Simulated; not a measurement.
Consider EuAsPt, space group I4_1md.

```
Eu As Pt
1.0
    -2.11581    2.11581    7.47321
     2.11581   -2.11581    7.47321
     2.11581    2.11581   -7.47321
Eu As Pt
2 2 2
Direct
  0.74954 0.74954 0.00000
  0.49954 0.99954 0.50000
  0.33151 0.33151 0.00000
  0.08151 0.58151 0.50000
  0.91603 0.41603 0.50000
  0.16603 0.16603 0.00000
```

Computed with an electronic-structure code: LDA with U = 6 eV on Eu f; plane-wave spin-polarised DFT, collinear, default PAW files, self-consistent single point. Run with cutoff 420 eV, 12×12×12 k-mesh, Fermi-Dirac occupations, smearing width 0.1 eV, search for lower states off, initial order ferro ++, supercell matrix ([1, 0, 0], [0, 1, 0], [0, 0, 1]), start orbitals atoms, starting moments 7 7 0 0 0 0 μB. The run is spin-polarised. Functional: LDA with U = 6 eV on Eu f. The cell is a computed entry of a database, at its computed volume; whether it is the phase that this substance takes at low temperature was not checked, so the results belong to this structure alone. The program's own search for lower states was off in the run that this rests on. The 4f shell is half filled, so it carries no orbital moment to first order.

What does the calculation give for the site moment?

By Hund's rule a half-filled 4f shell holds seven parallel spins, so Eu carries about 7 μB. The site moments add up to 13.66 μB, near the cell's 13.98 μB; the rest lies between the atoms. Symmetry leaves 3 kinds of site among the 6 atoms, and equivalent atoms carry values of equal size. Of the site moment by atom, the largest in size is 6.89 μB, on Eu1.

Site moment by atom:

| atom | site moment (μB) |
| --- | --- |
| Eu1 | 6.89 |
| Eu2 | 6.89 |
| As3 | -0.02 |
| As4 | -0.02 |
| Pt5 | -0.03 |
| Pt6 | -0.03 |

Run time: 1.9 min on 4 threads of Arm Neoverse V2, shared host (SCF, LDA+U, spin-polarised, EuAsPt, 6 atoms, k-mesh 12×12×12, cutoff 420 eV).

[Logs and program files are shortened in this print: banners, set-up blocks, solver, clock and traceback lines can be left out without a mark of their own.]

[Logs are printed without paths, hosts, clocks, repeated set-up lines and the standing remarks that a program may print on its own settings, such as how far it seeks lower states.]

[Hosts, paths, dates, database ids (printed as entryN), source tags and the programs' standing remarks are cut or masked in the printed files.]

[Where a cell is said to come from a database of computed structures, the database is the Materials Project.]
